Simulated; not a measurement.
# A frame of liquid ZrO2 from 3073 K (195 atoms): geometry optimisation

Wanted: the relaxed structure of a frame of liquid ZrO2 from 3073 K (195 atoms) and its electronic structure.

Program: an electronic-structure code. Level of theory: Kohn-Sham DFT, PBE, PAW (set soft_2), plane waves. Results are calculated unless marked as measured.

### Step 1. Starting point

The cell holds 195 atoms: 130 O and 65 Zr. Cell: a = 14.398 Å, b = 14.398 Å, c = 14.398 Å, α = 90.0°, β = 90.0°, γ = 90.0°. 195 atoms (130 O, 65 Zr) placed at random at 4.46 g/cm³, melted at 4500 K for 20 ps at fixed volume with the Morse and Coulomb pair potential with partial charges (Pedone, Malavasi, Menziani, Cormack and Segre, J. Phys. Chem. B 110, 11780 (2006)). Snapshot at the end of a hold of 20 ps at 3073 K and fixed volume.

Before any run, some limits are plain. The network of bonds at the start is that of the classical potential that made the cell. The Brillouin zone is sampled at Γ only, in a cell whose shortest periodic width is 14 Å.

### Step 2. Single point at the start

The forces at the start show how far the geometry lies from a minimum of this functional.

The input, input.yaml:

```yaml
crystal:
  lattice:
    - [14.398, 0.0, 0.0]
    - [0.0, 14.398, 0.0]
    - [0.0, 0.0, 14.398]
  atoms:
    - { symbol: O, position: [0.50911, 0.62941, 0.12966] }
    - { symbol: O, position: [0.00054, 0.22159, 0.38166] }
    - { symbol: O, position: [0.60483, 0.98481, 0.74707] }
    - { symbol: O, position: [0.69605, 0.36779, 0.76228] }
    - { symbol: O, position: [0.34039, 0.7323, 0.6991] }
    - { symbol: O, position: [0.77669, 0.08032, 0.85296] }
    - { symbol: O, position: [0.2351, 0.60805, 0.05866] }
    - { symbol: O, position: [0.13454, 0.61142, 0.37312] }
    - { symbol: O, position: [0.66486, 0.58814, 0.00488] }
    - { symbol: O, position: [0.00183, 0.70878, 0.42245] }
    - { symbol: O, position: [0.23242, 0.02056, 0.52476] }
    - { symbol: O, position: [0.44163, 0.44854, 0.23208] }
    - { symbol: O, position: [0.83308, 0.50945, 0.09629] }
    - { symbol: O, position: [0.0432, 0.06771, 0.524] }
    - { symbol: O, position: [0.42308, 0.82667, 0.45017] }
    - { symbol: O, position: [0.09271, 0.02631, 0.86145] }
    - { symbol: O, position: [0.0673, 0.7346, 0.6289] }
    - { symbol: O, position: [0.594, 0.4123, 0.90332] }
    - { symbol: O, position: [0.41672, 0.8587, 0.82025] }
    - { symbol: O, position: [0.2599, 0.15288, 0.24637] }
    - { symbol: O, position: [0.19253, 0.50214, 0.53463] }
    - { symbol: O, position: [0.16261, 0.41036, 0.94677] }
    - { symbol: O, position: [0.58682, 0.19914, 0.5273] }
    - { symbol: O, position: [0.92104, 0.4543, 0.39584] }
    - { symbol: O, position: [0.03915, 0.28088, 0.6531] }
    - { symbol: O, position: [0.58245, 0.72256, 0.64951] }
    - { symbol: O, position: [0.4973, 0.79459, 0.26268] }
    - { symbol: O, position: [0.86306, 0.36864, 0.56052] }
    - { symbol: O, position: [0.30655, 0.46809, 0.43022] }
    - { symbol: O, position: [0.20757, 0.98295, 0.2935] }
    - { symbol: O, position: [0.39605, 0.81941, 0.99154] }
    - { symbol: O, position: [0.33247, 0.67678, 0.36545] }
    [... 157 atom lines left out ...]
    - { symbol: Zr, position: [0.94391, 0.03345, 0.8608] }
    - { symbol: Zr, position: [0.72605, 0.92642, 0.47018] }
    - { symbol: Zr, position: [0.97389, 0.99089, 0.63597] }
    - { symbol: Zr, position: [0.38896, 0.95466, 0.47892] }
    - { symbol: Zr, position: [0.37173, 0.02839, 0.00376] }
    - { symbol: Zr, position: [0.52565, 0.8305, 0.93612] }
kpoints:
  mp_grid: { grid: [1, 1, 1] }
hamiltonian:
  xc: pbe
scf:
  occupations: { method: fermi_dirac, width: 0.265 }
output:
  forces: true
  stress: true
  populations: true
  dos:
    method: { smearing: { sigma: 0.15 } }
    de: 0.1
    projected: { site_lists: { O: [O], Zr: [Zr] } }
  eigenvalues: true
```

Launch:

```console
dft run input.yaml --threads 8 --pin off --max-ram 15872MiB --backend cpu --events-out ev --progress --plain --runs-dir out
```

Numbers of over 12 decimals in the logs are rounded to 6 here.

Output:

```text
band count auto-derived: 1041 (N_el = 1560.0; filled up to band 780; 975 by the electrons, moments and atoms)
Engine: dft, aarch64-unknown-linux-gnu
Pseudopotentials: kind: paw
Pseudopotential: O, paw, valence charge 6, recommended cutoff 420 eV (normal), O.paw
Pseudopotential: Zr, paw, valence charge 12, recommended cutoff 420 eV (normal), Zr.paw
[... 5 lines on functional and potentials left out ...]
Crystal: 195 atoms, lattice volume = 2984.740 Å³
Basis set: ecut = 420 eV, 58077 PW (Γ), exchange–correlation on 200×200×200 points (8 copies of the dense FFT grid, shifted against one another)
Bands: 1041, of which v1, the nominal top of the filled ones, is band 780 counted from 1 (779 counted from 0)
Symmetry: 1 space group operations
Space group: P1 (ITA 1), of the structure as read, at distance tolerance 1.4e-4 Å
k-points: 1
[... 5 lines on functional and potentials left out ...]
Initial density: superposition of atomic densities (neutral atoms: chi_scale 0, normalization atom), corrected by the library's trained network
Initial wavefunctions: pseudopotential atomic-orbital guess
Functional: x = pbe(κ = 0.804, μ = 0.219515), c = pbe(β = 0.066725)
SCF iter   1: F=—  HF=-345952.375755 eV  |F-HF|=—  |Δ(HF+E_count)|=         —  Δρ=5.25e-3  dr2=1.10e0  ethr=1.77e-3  ⟨swp⟩=5.0  Hψ=3709  notcnv=0
preconditioner: auto → LDOS  [insulator: Δε(μ)=0.875 eV  Ē_g=10.356 eV  σ=0.265 eV  W_gap=0.67  n_scr=738 (ndim 8)  ℏωp=21.9 eV  f_vac=0.107  D(μ)=8.96/eV (n_scr^D=18)  ε∞_Penn≈5.5  β→1.0]
SCF iter   2: F=—  HF=-345952.883604 eV  |F-HF|=—  |Δ(HF+E_count)|=   5.08e-1  Δρ=8.63e-3  dr2=3.12e0  ethr=7.02e-5  ⟨swp⟩=2.0  Hψ=1900  notcnv=0
SCF iter   3: F=—  HF=-345952.419361 eV  |F-HF|=—  |Δ(HF+E_count)|=   4.64e-1  Δρ=4.70e-3  dr2=7.85e-1  ethr=7.02e-5  ⟨swp⟩=2.0  Hψ=1737  notcnv=0
SCF iter   4: F=—  HF=-345952.282312 eV  |F-HF|=—  |Δ(HF+E_count)|=   1.37e-1  Δρ=9.46e-4  dr2=4.31e-2  ethr=5.03e-5  ⟨swp⟩=2.0  Hψ=1586  notcnv=0
SCF iter   5: F=—  HF=-345952.274848 eV  |F-HF|=—  |Δ(HF+E_count)|=   7.46e-3  Δρ=3.40e-4  dr2=4.36e-3  ethr=2.76e-6  ⟨swp⟩=2.0  Hψ=1550  notcnv=0
SCF iter   6: F=—  HF=-345952.274646 eV  |F-HF|=—  |Δ(HF+E_count)|=   2.02e-4  Δρ=1.36e-4  dr2=6.04e-4  ethr=2.79e-7  ⟨swp⟩=2.0  Hψ=1642  notcnv=0
SCF iter   7: F=—  HF=-345952.274785 eV  |F-HF|=—  |Δ(HF+E_count)|=   1.39e-4  Δρ=5.88e-5  dr2=1.33e-4  ethr=3.87e-8  ⟨swp⟩=2.0  Hψ=1644  notcnv=0
SCF iter   8: F=—  HF=-345952.274777 eV  |F-HF|=—  |Δ(HF+E_count)|=   7.90e-6  Δρ=2.62e-5  dr2=3.36e-5  ethr=8.54e-9  ⟨swp⟩=2.0  Hψ=1761  notcnv=0
SCF iter   9: F=—  HF=-345952.265711 eV  |F-HF|=—  |Δ(HF+E_count)|=   9.07e-3  Δρ=1.53e-5  dr2=1.10e-5  ethr=2.15e-9  ⟨swp⟩=2.0  Hψ=1887  notcnv=0
SCF iter  10: F=—  HF=-345952.265716 eV  |F-HF|=—  |Δ(HF+E_count)|=   5.25e-6  Δρ=1.04e-5  dr2=3.64e-6  ethr=7.04e-10  ⟨swp⟩=2.0  Hψ=1822  notcnv=0
SCF iter  11: F=—  HF=-345952.265718 eV  |F-HF|=—  |Δ(HF+E_count)|=   1.75e-6  Δρ=5.72e-6  dr2=9.38e-7  ethr=2.34e-10  ⟨swp⟩=2.0  Hψ=1822  notcnv=0
SCF iter  12: F=—  HF=-345952.265718 eV  |F-HF|=—  |Δ(HF+E_count)|=   5.81e-7  Δρ=2.92e-6  dr2=2.73e-7  ethr=6.01e-11  ⟨swp⟩=2.0  Hψ=1826  notcnv=0
SCF iter  13: F=-345952.265718 eV  HF=-345952.265718 eV  |F-HF|=1.62e-8  |Δ(HF+E_count)|=   9.27e-8  Δρ=1.05e-6  dr2=2.24e-8  ethr=6.41e-12  ⟨swp⟩=7.0  Hψ=3123  notcnv=0
SCF 1 converged in 13 iterations: F = -345952.265718 eV  dr2 = 2.24e-8
  greatest PAW one-centre occupation: 0.996 electrons in one spin orbital (limit 2), on the Zr atom at site 131 (counted from 0), in its partial waves of l = 0
SCF converged after 13 iterations
Free energy (F): -345952.265718 eV
Harris-Foulkes:  -345952.265718 eV  (|F-HF|=1.62e-8)
Internal energy: -345949.682082 eV  (E = F + TS)
E sigma→0 (E₀):  -345950.973900 eV
Entropy (-TS):   -2.583637 eV (-13.249 meV/atom)
Fermi energy:    8.455321 eV
--- Per-component energies (eV) ---
  E_band       = -11684.768569
  E_kinetic    = 44164.844926
  E_local      = -116467.678625  (includes V_loc(G=0)·N_el)
  E_nonlocal   = 11179.976105
  E_hartree    = 41880.483178
  E_xc         = -20086.544236
  E_vxc        = -24619.145408  (∫ρ·V_xc dr)
  E_paw        = -212436.456744  (= ΣΔE_a)
  E_vpaw       = -9704.048020  (= ΣTr[D̂ρ^β])
  E_aug_tail   = 0.317019  (compensation charges beyond the density's cutoff)
  E_ewald      = -94184.623705
  E_smearing   = -2.583637  (= −TS)
  E_closure    = 0.000000  (closes the sum)
  Σ components = -345952.265718   (vs F -345952.265718, Δ=0.00e0)
--- Forces (eV/Å), atoms counted from 1 ---
  atom   1  O     -1.82946633     1.84194251    -0.32586078
  atom   2  O      0.65025912    -2.44004810     2.77486986
  atom   3  O      0.92387143    -1.12029069    -1.49337793
  atom   4  O      1.10757847    -0.86833738    -0.39783721
  atom   5  O     -0.06770346     1.01739673    -2.16495661
  atom   6  O     -0.19803490    -1.58780780     0.52166058
  atom   7  O     -2.36374489     2.43210732     1.03439803
  atom   8  O      1.11492234    -0.05057247    -0.57893227
  atom   9  O     -0.50300883     0.28788179    -1.85236810
  atom  10  O     -0.44526993    -0.17363769    -0.84277467
  atom  11  O      0.51282436    -0.37511534    -2.71426342
  atom  12  O     -1.60327713    -1.31386103     0.48791548
  atom  13  O      0.69899965    -1.28537437     2.04687316
  atom  14  O     -1.91691943     1.27069195     0.23703473
[...]
atom 194  Zr    -2.46533487     1.28073000     0.63554701
  atom 195  Zr     0.36912435     0.37026106    -1.64516483
  max |Σ_I F_I| component: 7.86e-5 eV/Å
--- Stress (GPa, compression-positive) ---
      -10.431096       0.237807       0.685709
        0.237807      -7.972708       0.259569
        0.685709       0.259569      -8.072336
  P = ⅓ Tr σ = -8.8254 GPa (-88.254 kbar)
--- Band table (eV) ---
  k-point 0: bands = ["-42.6636", "-42.5070", "-42.4453", "-42.3952", [... 1025 levels ...], "13.3613", "13.3811", "13.4049", "13.4199", "13.4427", "13.4738", "13.4895", "13.5105", "13.5293", "13.5523", "13.5712", "13.5945"]
--- Löwdin populations: 195 sites ---
  site symbol       q [e]
     0      O      6.7154
     1      O      6.6639
     2      O      6.6632
[...]
194     Zr     10.6316
  spilling = 0.004698 (of n_electrons = 1560.000000)
```

Elapsed: 2.6 min, on 8 threads of Arm Neoverse V1, shared host; peak memory 6.7 GiB.

Read from the output:

* free energy: -345952.2657 eV
* free energy per atom: -1774.1142 eV/atom
* SCF cycles: 13
* pressure: -8.825 GPa
* r.m.s. force component: 1.493 eV/Å
* longest force: 5.561 eV/Å
* Fermi energy: 8.455 eV
* levels partly filled by over 2 per cent: 14
* spilling of the projection: 0.004698

The r.m.s. force component of 1.5 eV/Å and the pressure of -8.8 GPa set the starting point.

Neighbours are counted within 2.82 Å (O-Zr).

Length of the force by element and coordination:

| element | coordination | atoms | mean length of the force (eV/Å) | spread | least | most |
| --- | --- | --- | --- | --- | --- | --- |
| O | all | 130 | 2.10 | 0.897 | 0.295 | 5.26 |
| O | 2 | 25 | 1.91 | 0.805 | 0.486 | 3.91 |
| O | 3 | 96 | 2.14 | 0.941 | 0.295 | 5.26 |
| O | 4 | 9 | 2.15 | 0.532 | 0.904 | 2.81 |
| Zr | all | 65 | 2.90 | 1.13 | 0.490 | 5.56 |
| Zr | 5 | 23 | 2.82 | 1.21 | 0.490 | 4.77 |
| Zr | 6 | 35 | 2.87 | 1.05 | 1.18 | 5.56 |
| Zr | 7 | 7 | 3.27 | 1.16 | 1.23 | 4.93 |

(Continued in part 2 of 3.)

[Logs are printed without paths, hosts, clocks, repeated set-up lines and the standing remarks that a program may print on its own settings, such as how far it seeks lower states.]

[Hosts, paths, dates, database ids (printed as entryN), source tags and the programs' standing remarks are cut or masked in the printed files.]
